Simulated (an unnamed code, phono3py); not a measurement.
**CaF2 (Fluorite, Fm-3m): solver, mesh and scattering choices in phono3py**

Aim: with force constants in hand, see how mesh, solver, isotopes and boundaries change the conductivity of CaF2 (Fluorite).

Experimental results on record:
- thermal conductivity 9.76 W/m/K near room temperature (given in “Predicting the lattice thermal conductivity of solids by solving the Boltzmann transport equation: AFLOW - AAPL an automated, accurate and efficient framework”, 2017, arXiv:1611.05481)

Program: the unnamed code and phono3py 4.10.0. Level of theory: DFT r2SCAN, scalar-relativistic, plane waves, PAW; PAW set soft_1, in the first sound run; inputs show where later runs differ. Results are calculated unless marked as measured.

### Step 1. Starting point

The structure is cubic, space group Fm-3m (No. 225). The conventional cell has a = 5.440 Å, b = 5.440 Å, c = 5.440 Å, α = 90.00°, β = 90.00°, γ = 90.00°. Nearest to Ca lie 8 F at 2.36 Å. F has 4 Ca at 2.36 Å nearest. Farther neighbours and most contacts between anions are not listed.

### Step 2. The earlier run that gave the force constants

Contents of input.yaml:

```yaml
crystal:
  lattice:
    - [0.0, 2.7202378073, 2.7202378073]
    - [2.7202378073, 0.0, 2.7202378073]
    - [2.7202378073, 2.7202378073, 0.0]
  atoms:
    - { symbol: Ca, position: [0.0, 0.0, 0.0] }
    - { symbol: F, position: [0.25, 0.25, 0.25] }
    - { symbol: F, position: [0.75, 0.75, 0.75] }
kpoints:
  mp_grid: { grid: [6, 6, 6] }
hamiltonian:
  xc: r2scan
  pseudopotentials: { kind: paw, paw: { folder: soft_1 } }
scf:
  occupations: { method: fixed }
  lower_state_search: "off"
output:
  eigenvalues: true
phonons:
  method: fd
  dielectric: true
  qmesh: [6, 6, 6]
  temperatures: { t_max: 1000, t_step: 50 }
  qpath:
    path:
      - [[0.0, 0.0, 0.0], [0.5, 0.0, 0.5], [0.5, 0.25, 0.75], [0.375, 0.375, 0.75], [0.0, 0.0, 0.0], [0.5, 0.5, 0.5], [0.625, 0.25, 0.625], [0.5, 0.25, 0.75], [0.5, 0.5, 0.5], [0.375, 0.375, 0.75]]
      - [[0.625, 0.25, 0.625], [0.5, 0.0, 0.5]]
    npoints: 10
  third_order: { supercell: [3, 3, 3], pair_cutoff: 4.611 }
  lattice_thermal_conductivity:
    qmesh: [19, 19, 19]
    temperatures: [100.0, 150.0, 200.0, 300.0, 400.0, 500.0, 600.0, 800.0]
    isotope_mass_variance: [{ species: Ca, variance: 0.0002976 }, { species: F, variance: 0.0 }]
    solution: relaxation_time
```

The run is started by

```bash
$ dft run input.yaml --threads 18 --pin off --max-ram 92160MiB --backend cuda --events-out ev --progress --plain --runs-dir out --max-vram 78GiB
```

Elapsed: 13 min, on 1 × NVIDIA GB200 with 18 threads of Arm Neoverse V2, shared host; peak memory 2.2 GiB.

This step gave:

* highest frequency: 474.3 cm⁻¹
* κ at 300 K (relaxation time): 12.14 W/m/K
* dipole term: run
* third-order blocks: 2139

### Step 3. Relaxation-time solution

The base run: each mode relaxes on its own with natural isotopes, and rates are split into normal and umklapp parts.

This step: DFT r2SCAN, scalar-relativistic, plane waves, PAW; PAW set soft_1; phono3py on the unnamed code's force constants (phono3py 4.10.0).

Contents of phono3py.yaml:

```yaml
phono3py:
  version: "4.10.0"
  frequency_unit_conversion_factor: 15.633302
  symmetry_tolerance: 1.00000e-05

physical_unit:
  atomic_mass: "AMU"
  length: "angstrom"

space_group:
  type: "Fm-3m"
  number: 225
  Hall_symbol: "-F 4 2 3"

primitive_matrix:
- [  1.000000000000000,  0.000000000000000,  0.000000000000000 ]
- [  0.000000000000000,  1.000000000000000,  0.000000000000000 ]
- [  0.000000000000000,  0.000000000000000,  1.000000000000000 ]

supercell_matrix:
- [   3,   0,   0 ]
- [   0,   3,   0 ]
- [   0,   0,   3 ]

# [primitive_cell block left out]
unit_cell:
  lattice:
  - [     0.000000000000000,     2.720237807300000,     2.720237807300000 ] # a
  - [     2.720237807300000,     0.000000000000000,     2.720237807300000 ] # b
  - [     2.720237807300000,     2.720237807300000,     0.000000000000000 ] # c
  points:
  - symbol: Ca # 1
    coordinates: [  0.000000000000000,  0.000000000000000,  0.000000000000000 ]
    mass: 40.078000
    reduced_to: 1
  - symbol: F # 2
    coordinates: [  0.250000000000000,  0.250000000000000,  0.250000000000000 ]
    mass: 18.998403
    reduced_to: 2
  - symbol: F # 3
    coordinates: [  0.750000000000000,  0.750000000000000,  0.750000000000000 ]
    mass: 18.998403
    reduced_to: 3

# [supercell block left out]
phonon_supercell_matrix:
- [   6,   0,   0 ]
- [   0,   6,   0 ]
- [   0,   0,   6 ]

# [phonon_primitive_cell block left out]
# [phonon_supercell block left out]
nac:
  born_effective_charge:
  - # 1 (Ca)
    - [  2.344239442536010,  0.000000000000000,  0.000000000000000 ]
    - [  0.000000000000000,  2.344239442536010,  0.000000000000000 ]
    - [  0.000000000000000,  0.000000000000000,  2.344239442536010 ]
  - # 2 (F)
    - [ -1.172119721268005,  0.000000000000000,  0.000000000000000 ]
    - [  0.000000000000000, -1.172119721268005,  0.000000000000000 ]
    - [  0.000000000000000,  0.000000000000000, -1.172119721268005 ]
  - # 3 (F)
    - [ -1.172119721268005,  0.000000000000000,  0.000000000000000 ]
    - [  0.000000000000000, -1.172119721268005,  0.000000000000000 ]
    - [  0.000000000000000,  0.000000000000000, -1.172119721268005 ]
  dielectric_constant:
    - [  2.190861167257625,  0.000000000000000,  0.000000000000000 ]
    - [  0.000000000000000,  2.190861167257625,  0.000000000000000 ]
    - [  0.000000000000000,  0.000000000000000,  2.190861167257626 ]
  unit_conversion_factor: 14.399645
```

The run is started by

```bash
$ phono3py phono3py.yaml --mesh 19 19 19 --br --isotope --nu --ts 100 150 200 300 400 500 600 800
```

The log of the run:

```text
Rust backend (phonors) using rayon (8 threads).
Running in phono3py.load mode.
Spglib version 2.8.0
----------------------------- General settings -----------------------------
Run mode: conductivity-RTA
HDF5 data compression filter: gzip
Crystal structure was read from "phono3py.yaml".
Supercell (dim): [3 3 3]
Phonon supercell (dim-fc2): [6 6 6]
Primitive matrix:
  [1. 0. 0.]
  [0. 1. 0.]
  [0. 0. 1.]
Spacegroup: Fm-3m (225)
Use -v option to watch primitive cell, unit cell, and supercell structures.
NAC parameters were read from "phono3py.yaml".
fc3 was read from "fc3.hdf5".
fc2 was read from "fc2.hdf5".
----------------------------- Force constants ------------------------------
Max drift of fc3: -0.00000600 (xyz) -0.00000600 (xyz) -0.00000600 (xyz)
Max drift of fc2: -0.00002600 (zz) -0.00002600 (zz)
--------------------------- Calculation settings ---------------------------
Non-analytical term correction (NAC): True
NAC unit conversion factor:  14.39964
BZ integration: Tetrahedron-method
Temperature:  100.0  150.0  200.0  300.0  400.0 ... 800.0
Cutoff frequency: 0.01
Mesh sampling: [ 19 19 19 ]
Generating grid system ... [ 19 19 19 ]
fc3-r2q-transformation over three atoms: True
--------------------------- Phonon calculations ----------------------------
Use NAC by Gonze et al. (no real space sum in current implementation)
  PRB 50, 13035(R) (1994), PRB 55, 10355 (1997)
  G-cutoff distance: 1.21, Number of G-points: 307, Lambda: 0.19
Running harmonic phonon calculations...
-------------------- Lattice thermal conductivity (RTA) --------------------
Running heat capacity calculations...
Running velocity calculations...
Running isotope scattering calculations with tetrahedron method...
======================= Grid point 0 (1/220) =======================
q-point: ( 0.00  0.00  0.00)
Boundary mean free path (millimeter): 1000.000
Mass variance parameters: 2.98e-04 0.00e+00 0.00e+00
Number of triplets: 220
Frequency     group velocity (x, y, z)     |gv|
  -0.010   (   0.000    0.000    0.000)    0.000
  -0.010   (   0.000    0.000    0.000)    0.000
  -0.010   (   0.000    0.000    0.000)    0.000
   7.873   (   0.000    0.000    0.000)    0.000
   7.873   (   0.000    0.000    0.000)    0.000
   7.873   (   0.000    0.000    0.000)    0.000
   9.834   (   0.000    0.000    0.000)    0.000
   9.834   (   0.000    0.000    0.000)    0.000
   9.834   (   0.000    0.000    0.000)    0.000
======================= Grid point 1 (2/220) =======================
q-point: ( 0.05  0.00  0.00)
Boundary mean free path (millimeter): 1000.000
Mass variance parameters: 2.98e-04 0.00e+00 0.00e+00
Number of triplets: 670
Frequency     group velocity (x, y, z)     |gv|
   0.675   ( -23.115   23.115   23.115)   40.037
   0.675   ( -23.115   23.115   23.115)   40.037
   1.090   ( -37.459   37.459   37.459)   64.881
   7.877   (  -0.266    0.266    0.266)    0.461
   7.877   (  -0.266    0.266    0.266)    0.461
   9.816   (   1.259   -1.259   -1.259)    2.181
   9.816   (   1.259   -1.259   -1.259)    2.181
[...]
[217 grid points left out]
======================= Grid point 1647 (220/220) =======================
q-point: (-0.26  0.47  0.21)
Boundary mean free path (millimeter): 1000.000
Mass variance parameters: 2.98e-04 0.00e+00 0.00e+00
Number of triplets: 1810
Frequency     group velocity (x, y, z)     |gv|
[...]
5.137   (  -8.952   -6.265    0.000)   10.927
   5.987   (   9.090    0.703   -0.000)    9.117
   7.687   (  -6.575   29.410   -0.000)   30.136
   7.883   (   1.026  -11.091    0.000)   11.138
   8.262   (   1.518   16.963   -0.000)   17.031
   8.552   (  -1.793  -33.168    0.000)   33.217
  10.634   (   2.132    2.598   -0.000)    3.361
  11.374   (   0.540   -2.044    0.000)    2.114
=================== End of collection of collisions ===================
----------- Thermal conductivity (W/m-k) with tetrahedron method -----------
#  T(K)        xx         yy         zz         yz         xz         xy
  100.0      43.828     43.828     43.828     -0.000     -0.000      0.000
  150.0      24.730     24.730     24.730     -0.000     -0.000      0.000
  200.0      17.747     17.747     17.747     -0.000     -0.000      0.000
  300.0      11.563     11.563     11.563     -0.000     -0.000      0.000
  400.0       8.625      8.625      8.625     -0.000     -0.000      0.000
  500.0       6.887      6.887      6.887     -0.000     -0.000      0.000
  600.0       5.735      5.735      5.735     -0.000     -0.000      0.000
  800.0       4.299      4.299      4.299     -0.000     -0.000      0.000

Thermal conductivity related properties were written into
"kappa-m191919.hdf5".
Summary of calculation was written in "phono3py.yaml".
```

The job ended after 86 s (8 threads; peak memory 0.17 GiB).

This step gave:

| Item | Value |
| --- | --- |
| κ at 300 K | 11.56 W/m/K |
| κ xx, yy, zz at 300 K | 11.56, 11.56, 11.56 W/m/K |
| normal share of three-phonon scattering at 300 K | 0.499 |

W/m/K. Kappa, by row:

| T (K) | xx | yy | zz | yz | xz | xy |
| --- | --- | --- | --- | --- | --- | --- |
| 100 | 43.83 | 43.83 | 43.83 | 0 | 0 | 0 |
| 150 | 24.73 | 24.73 | 24.73 | 0 | 0 | 0 |
| 200 | 17.75 | 17.75 | 17.75 | 0 | 0 | 0 |
| 300 | 11.56 | 11.56 | 11.56 | 0 | 0 | 0 |
| 400 | 8.625 | 8.625 | 8.625 | 0 | 0 | 0 |
| 500 | 6.887 | 6.887 | 6.887 | 0 | 0 | 0 |
| 600 | 5.735 | 5.735 | 5.735 | 0 | 0 | 0 |
| 800 | 4.299 | 4.299 | 4.299 | 0 | 0 | 0 |

Table of lattice thermal conductivity, xx by temperature:

```
temperature (K)  lattice thermal conductivity, xx (W/m/K)
            100                                      43.8
            150                                      24.7
            200                                      17.8
            300                                      11.6
            400                                      8.62
            500                                      6.89
            600                                      5.74
            800                                      4.30
```

Table of mean scattering rate at 300 K by frequency:

```
frequency (THz)  normal (1/ps)  umklapp (1/ps)
           0.30              -               -
           0.89         0.0349         0.00549
           1.48         0.0824          0.0244
           2.08          0.145          0.0719
           2.67           0.21           0.125
           3.26          0.252           0.197
           3.85          0.261           0.238
           4.45          0.338           0.438
           5.04          0.345           0.531
           5.63          0.275           0.459
           6.23          0.323           0.413
           6.82          0.364           0.352
           7.41          0.362           0.288
           8.01          0.361           0.261
           8.60          0.407           0.375
           9.19          0.453            0.53
           9.79          0.514           0.558
          10.38          0.404           0.877
          10.97          0.889            1.38
          11.56           1.02            1.78
          12.16           1.76            2.56
          12.75           3.19            2.69
          13.34            3.2            2.22
          13.94            3.7             1.3
```

The base value at 300 K is 11.6 W/(m K).

The lattice thermal conductivity, xx is 11.6 W/m/K at 300 K, going as T^-1.0 above 200 K.

### Step 4. Two programs, one set of constants

This step: DFT r2SCAN, scalar-relativistic, plane waves, PAW; PAW set soft_1 (unnamed code).

The unnamed code's figure includes its coherence part. Comparison, by row:

| T (K) | unnamed-code RTA (W/m/K) | phono3py RTA (W/m/K) | difference (%) |
| --- | --- | --- | --- |
| 100 | 44.47 | 43.83 | -1.44 |
| 150 | 25.29 | 24.73 | -2.21 |
| 200 | 18.31 | 17.75 | -3.06 |
| 300 | 12.14 | 11.56 | -4.78 |
| 400 | 9.211 | 8.625 | -6.36 |
| 500 | 7.479 | 6.887 | -7.92 |
| 600 | 6.333 | 5.735 | -9.44 |
| 800 | 4.907 | 4.299 | -12.39 |

### Step 5. Without isotopes, third order supercell 3×3×3, supercell 6×6×6

Leaving out the isotope term shows how much the natural mass disorder scatters.

This step: DFT r2SCAN, scalar-relativistic, plane waves, PAW; PAW set soft_1; phono3py on the unnamed code's force constants (phono3py 4.10.0).

phono3py.yaml is that of step 3.

The run is started by

```bash
$ phono3py phono3py.yaml --mesh 19 19 19 --br --ts 100 150 200 300 400 500 600 800
```

The log of the run:

```text
[banner, memory and clock lines left out]
Rust backend (phonors) using rayon (8 threads).
Running in phono3py.load mode.
Spglib version 2.8.0
----------------------------- General settings -----------------------------
Run mode: conductivity-RTA
HDF5 data compression filter: gzip
Crystal structure was read from "phono3py.yaml".
Supercell (dim): [3 3 3]
Phonon supercell (dim-fc2): [6 6 6]
Primitive matrix:
  [1. 0. 0.]
  [0. 1. 0.]
  [0. 0. 1.]
Spacegroup: Fm-3m (225)
Use -v option to watch primitive cell, unit cell, and supercell structures.
NAC parameters were read from "phono3py.yaml".
fc3 was read from "fc3.hdf5".
fc2 was read from "fc2.hdf5".
----------------------------- Force constants ------------------------------
Max drift of fc3: -0.00000600 (xyz) -0.00000600 (xyz) -0.00000600 (xyz)
Max drift of fc2: -0.00002600 (zz) -0.00002600 (zz)
--------------------------- Calculation settings ---------------------------
Non-analytical term correction (NAC): True
NAC unit conversion factor:  14.39964
BZ integration: Tetrahedron-method
Temperature:  100.0  150.0  200.0  300.0  400.0 ... 800.0
Cutoff frequency: 0.01
Mesh sampling: [ 19 19 19 ]
Generating grid system ... [ 19 19 19 ]
fc3-r2q-transformation over three atoms: True
--------------------------- Phonon calculations ----------------------------
  PRB 50, 13035(R) (1994), PRB 55, 10355 (1997)
  G-cutoff distance: 1.21, Number of G-points: 307, Lambda: 0.19
Running harmonic phonon calculations...
-------------------- Lattice thermal conductivity (RTA) --------------------
Running heat capacity calculations...
Running velocity calculations...
======================= Grid point 0 (1/220) =======================
q-point: ( 0.00  0.00  0.00)
Boundary mean free path (millimeter): 1000.000
Number of triplets: 220
Frequency     group velocity (x, y, z)     |gv|
  -0.010   (   0.000    0.000    0.000)    0.000
  -0.010   (   0.000    0.000    0.000)    0.000
  -0.010   (   0.000    0.000    0.000)    0.000
   7.873   (   0.000    0.000    0.000)    0.000
   7.873   (   0.000    0.000    0.000)    0.000
   7.873   (   0.000    0.000    0.000)    0.000
   9.834   (   0.000    0.000    0.000)    0.000
   9.834   (   0.000    0.000    0.000)    0.000
   9.834   (   0.000    0.000    0.000)    0.000
======================= Grid point 1 (2/220) =======================
q-point: ( 0.05  0.00  0.00)
Boundary mean free path (millimeter): 1000.000
Number of triplets: 670
Frequency     group velocity (x, y, z)     |gv|
   0.675   ( -23.115   23.115   23.115)   40.037
   0.675   ( -23.115   23.115   23.115)   40.037
   1.090   ( -37.459   37.459   37.459)   64.881
   7.877   (  -0.266    0.266    0.266)    0.461
   7.877   (  -0.266    0.266    0.266)    0.461
   9.816   (   1.259   -1.259   -1.259)    2.181
   9.816   (   1.259   -1.259   -1.259)    2.181
[...]
[217 grid points left out]
======================= Grid point 1647 (220/220) =======================
q-point: (-0.26  0.47  0.21)
Boundary mean free path (millimeter): 1000.000
Number of triplets: 1810
Frequency     group velocity (x, y, z)     |gv|
[...]
5.137   (  -8.952   -6.265    0.000)   10.927
   5.987   (   9.090    0.703   -0.000)    9.117
   7.687   (  -6.575   29.410   -0.000)   30.136
   7.883   (   1.026  -11.091    0.000)   11.138
   8.262   (   1.518   16.963   -0.000)   17.031
   8.552   (  -1.793  -33.168    0.000)   33.217
  10.634   (   2.132    2.598   -0.000)    3.361
  11.374   (   0.540   -2.044    0.000)    2.114
=================== End of collection of collisions ===================
----------- Thermal conductivity (W/m-k) with tetrahedron method -----------
#  T(K)        xx         yy         zz         yz         xz         xy
  100.0      45.169     45.169     45.169     -0.000     -0.000      0.000
  150.0      25.181     25.181     25.181     -0.000     -0.000      0.000
  200.0      17.981     17.981     17.981     -0.000     -0.000      0.000
  300.0      11.662     11.662     11.662     -0.000     -0.000      0.000
  400.0       8.679      8.679      8.679     -0.000     -0.000      0.000
  500.0       6.922      6.922      6.922     -0.000     -0.000      0.000
  600.0       5.759      5.759      5.759     -0.000     -0.000      0.000
  800.0       4.313      4.313      4.313     -0.000     -0.000      0.000

Thermal conductivity related properties were written into
"kappa-m191919.hdf5".
Summary of calculation was written in "phono3py.yaml".
```

Elapsed: 80 s, on 8 threads; peak memory 0.17 GiB.

Numbers from this step:

- κ at 300 K: 11.66 W/m/K
- κ xx, yy, zz at 300 K: 11.66, 11.66, 11.66 W/m/K

W/m/K. Kappa, by row:

```csv
T (K),xx,yy,zz,yz,xz,xy
100,45.17,45.17,45.17,0,0,0
150,25.18,25.18,25.18,0,0,0
200,17.98,17.98,17.98,0,0,0
300,11.66,11.66,11.66,0,0,0
400,8.679,8.679,8.679,0,0,0
500,6.922,6.922,6.922,0,0,0
600,5.759,5.759,5.759,0,0,0
800,4.313,4.313,4.313,0,0,0
```

κ at 300 K goes from 11.6 in the base run to 11.7 W/(m K).

(Part 1 of 5 ends here.)

[Logs are printed without paths, hosts, clocks, repeated set-up lines and the standing remarks that a program may print on its own settings, such as how far it seeks lower states.]

[Hosts, paths, dates, database ids (printed as entryN), source tags and the programs' standing remarks are cut or masked in the printed files.]

[A step with changed settings may run another functional than the one named; its input shows which.]
